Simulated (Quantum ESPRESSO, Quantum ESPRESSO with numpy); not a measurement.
# What limits the mobility in AlP, part 2 of 2

Estimate the carrier mobilities of AlP from masses, dielectric constants, phonons and deformation potentials.

Quantum ESPRESSO 7.5; DFT LDA, scalar-relativistic, plane waves, GBRV ultrasoft pseudopotentials.

So far, mean eps_0 (ions relaxed, fixed cell): step 6 (modes, infrared intensities and the static constant) 10.9.

The database entry behind the starting cell differs from later determinations by our own check (0.1 to 0.3 % short, probably kX units), so it need not match the best structure at ambient conditions.

### 8. Polaron and mobility models

The masses and dielectric data now enter closed formulas: Feynman's polaron for polar coupling, and, with the potentials and the stiffness, relaxation times for acoustic, polar and impurity scattering.

This step: DFT LDA, scalar-relativistic, plane waves, GBRV ultrasoft pseudopotentials (Quantum ESPRESSO with numpy post-processing).

This step gave:

```
electron hydrogenic level          : 36.4 meV, effective-mass donor or acceptor, conductivity mass and static constant
electron bohr radius               : 18.2 Å
hole hydrogenic level              : 60.9 meV, effective-mass donor or acceptor, conductivity mass and static constant
hole bohr radius                   : 10.9 Å
Fröhlich estimate of the gap shift : -35.1 meV, zero-point, weak-coupling estimate
Wannier exciton binding            : 35.9, 22.8 meV, with eps_inf and with eps_static
```

Parabolic valleys; elastic rates added, polar scattering with in-scattering (Rode's ladder). Electrons at 300 K, model:

```
n = N_ionised (cm^-3)  mobility (cm²/Vs)  |S| (uV/K)  conductivity (S/cm)  power factor (uW/cm K²)
              1.00e15                978         999                0.157                    0.156
              1.00e16                915         804                 1.47                    0.948
              1.00e17                696         618                 11.2                     4.26
              1.00e18                379         442                 60.7                     11.9
              1.00e19                221         261                  353                       24
              1.00e20                149         102                 2380                     24.9
```

Parabolic valleys; elastic rates added, polar scattering with in-scattering (Rode's ladder). Holes at 300 K, model:

```
n = N_ionised (cm^-3)  mobility (cm²/Vs)  |S| (uV/K)  conductivity (S/cm)  power factor (uW/cm K²)
              1.00e15                180        1143               0.0289                   0.0377
              1.00e16                177         946                0.283                    0.253
              1.00e17                161         754                 2.58                     1.47
              1.00e18                120         572                 19.2                     6.26
              1.00e19               74.4         393                  119                     18.4
              1.00e20               58.7         198                  940                     36.7
```

Isotropic Froehlich model, one effective LO mode; binding, v, w, mass and radius near 0 K, while the mobility takes v and w at 300 K. Polarons, by row:

```
 carrier  Froehlich alpha  alpha hw (meV)  Feynman binding energy (meV)     v     w  model mass v²/w² (band masses)  radius (Å)  Hellwarth mobility at 300 K (cm²/Vs)
electron            0.211            12.8                          12.9  2.97  2.92                            1.03          74                                   655
    hole            0.368            22.3                          22.5  2.99   2.9                            1.06        32.1                                   218
```

300 K, model. Mobility against carriers; values in cm²/Vs:

```
carriers (cm^-3)  electron, mobility  hole, mobility
          1.0e15                 978             180
          1.0e16                 915             177
          1.0e17                 696             161
          1.0e18                 379             120
          1.0e19                 221            74.4
          1.0e20                 149            58.7
```

Models at n = N_ionised = 1e16 cm^-3; no intervalley or optical deformation scattering. Electron mobility against temperature; values in cm²/Vs:

```
temperature (K)  Hellwarth polaron  acoustic  polar optical  impurity  total
            100              30200     24100          1.9e5     13800   6320
            150               4140     13100          17800     22000   4240
            200               1610      8510           5090     31000   2370
            300                655      4630           1310     50800    915
            400                421      3010            644     72600    503
            500                322      2150            421     96100    342
            700                233      1300            266     1.5e5    216
```

Models at n = N_ionised = 1e16 cm^-3; no intervalley or optical deformation scattering. Table of hole mobility by temperature; values in cm²/Vs:

```
temperature (K)  Hellwarth polaron  acoustic  polar optical  impurity  total
            100              10100      1720          65300     11900   1180
            150               1380       934           6120     19400    672
            200                537       607           1750     27700    395
            300                218       330            451     46100    177
            400                140       215            221     66500    104
            500                107       154            145     88600   72.5
            700               77.8      92.7           91.2     1.4e5   44.8
```

Formulas: α = (e²/4πε₀ħ)(1/ε∞ − 1/ε₀)√(m/2ħω) with the density-of-states mass of one valley; Feynman's variational v and w at temperature (Ōsaka), with Hellwarth's mobility on the conductivity mass; acoustic rate ∝ D² kT g(E)/C; Brooks–Herring impurities; elastic rates added at each energy, and the polar term solved with its in-scattering on Rode's ladder of energies E ± ħω; hydrogenic level 13.6 eV · m/ε₀² on the conductivity mass.

The models took:

| Item | Value |
| --- | --- |
| masses from | DFT LDA, scalar-relativistic, plane waves, GBRV ultrasoft pseudopotentials  |
| coupling from | DFT LDA, scalar-relativistic, plane waves, GBRV ultrasoft pseudopotentials  |
| ε∞ | 8.646  |
| ε static | 10.85  |
| LO energy | 60.58 meV, effective (Hellwarth-Biaggio B) |
| longitudinal modulus | 153.2 GPa |
| potential reference | electrostatic potential at the nuclei  |
| electron DOS mass | 0.36 m_e, one valley and band |
| electron conductivity mass | 0.315 m_e |
| electron valleys or bands | 3  |
| electron deformation potential | 5.45 eV (0.5 at least) |
| hole DOS mass | 1.09 m_e, one valley and band |
| hole conductivity mass | 0.527 m_e |
| hole valleys or bands | 3  |
| hole deformation potential | 6.87 eV (0.5 at least) |

### 9. Results

```yaml
electron_polaron: α = 0.211, binding 12.9 meV, Hellwarth mobility (polar modes) 655 cm²/Vs at 300 K
hole_polaron: α = 0.368, binding 22.5 meV, Hellwarth mobility (polar modes) 218 cm²/Vs at 300 K
electron_mobility_model_300_k_1e17_cm_minus3: 696 cm²/Vs
hole_mobility_model_300_k_1e17_cm_minus3: 161 cm²/Vs
electron_hydrogenic_level: 36.4 meV, effective-mass donor or acceptor, conductivity mass and static constant
electron_bohr_radius: 18.2 Å
hole_hydrogenic_level: 60.9 meV, effective-mass donor or acceptor, conductivity mass and static constant
hole_bohr_radius: 10.9 Å
froehlich_estimate_of_the_gap_shift: -35.1 meV, zero-point, weak-coupling estimate
wannier_exciton_binding: 35.9, 22.8 meV, with eps_inf and with eps_static
```

In words: Both carriers couple weakly to the polar modes (α under 1), and a band picture holds. The continuum model cannot tell whether a carrier traps itself on a few atoms, as holes do in many halides and oxides. Two models stand side by side: the polaron model dresses the carrier and counts polar modes alone, while the relaxation-time model keeps the bare mass and adds acoustic and impurity scattering, so their mobilities need not agree. Hellwarth's formula also reads low where kT is well under the phonon energy, by about 3kT/2ħω. For electrons at 300 K and 1e16 cm⁻³ the polar optical scattering limits the model's mobility. For holes at 300 K and 1e16 cm⁻³ the acoustic scattering limits the model's mobility. These are closed-form models on parabolic, isotropic bands, good for trends. They leave out intervalley, optical deformation and piezoelectric scattering, so where polar coupling is weak the mobilities can be several times too high, for holes up to ten times. Semilocal functionals usually give gaps that are too small, and light masses that are too light along with them. Without spin–orbit coupling the valence top is threefold; the coupling would split off one band and change the heavy-hole masses.

Measured cost of this study's runs, whether or not they are used above (LDA, AlP, 2 atoms, cutoff 40 Ry), on shared hosts:

| program | run | k-mesh | hardware | runs | wall time |
| --- | --- | --- | --- | --- | --- |
| Quantum ESPRESSO's pw.x | SCF | 8×8×8 | 4 MPI ranks of Intel Xeon Platinum 8488C (Sapphire Rapids) | 1 | 2.8 s |
| Quantum ESPRESSO's pw.x | bands at fixed density | – | 4 MPI ranks of Intel Xeon Platinum 8488C (Sapphire Rapids) | 1 | 7 s |
| Quantum ESPRESSO's ph.x | phonons by linear response | 8×8×8 | 4 MPI ranks of Intel Xeon Platinum 8488C (Sapphire Rapids) | 1 | 17 s |
| Quantum ESPRESSO's dynmat.x | zone-centre modes, IR and Raman | 8×8×8 | 1 thread of Intel Xeon Platinum 8488C (Sapphire Rapids) | 2 | 0.6 s each |

Each time is that of one step. Some steps read the files of earlier runs, which need not all be listed here.

[Launcher and loader lines and one remark on files are left out of these logs.]

[Logs are printed without paths, hosts, clocks, repeated set-up lines and the standing remarks that a program may print on its own settings, such as how far it seeks lower states.]

[Hosts, paths, dates, database ids (printed as entryN), source tags and the programs' standing remarks are cut or masked in the printed files.]
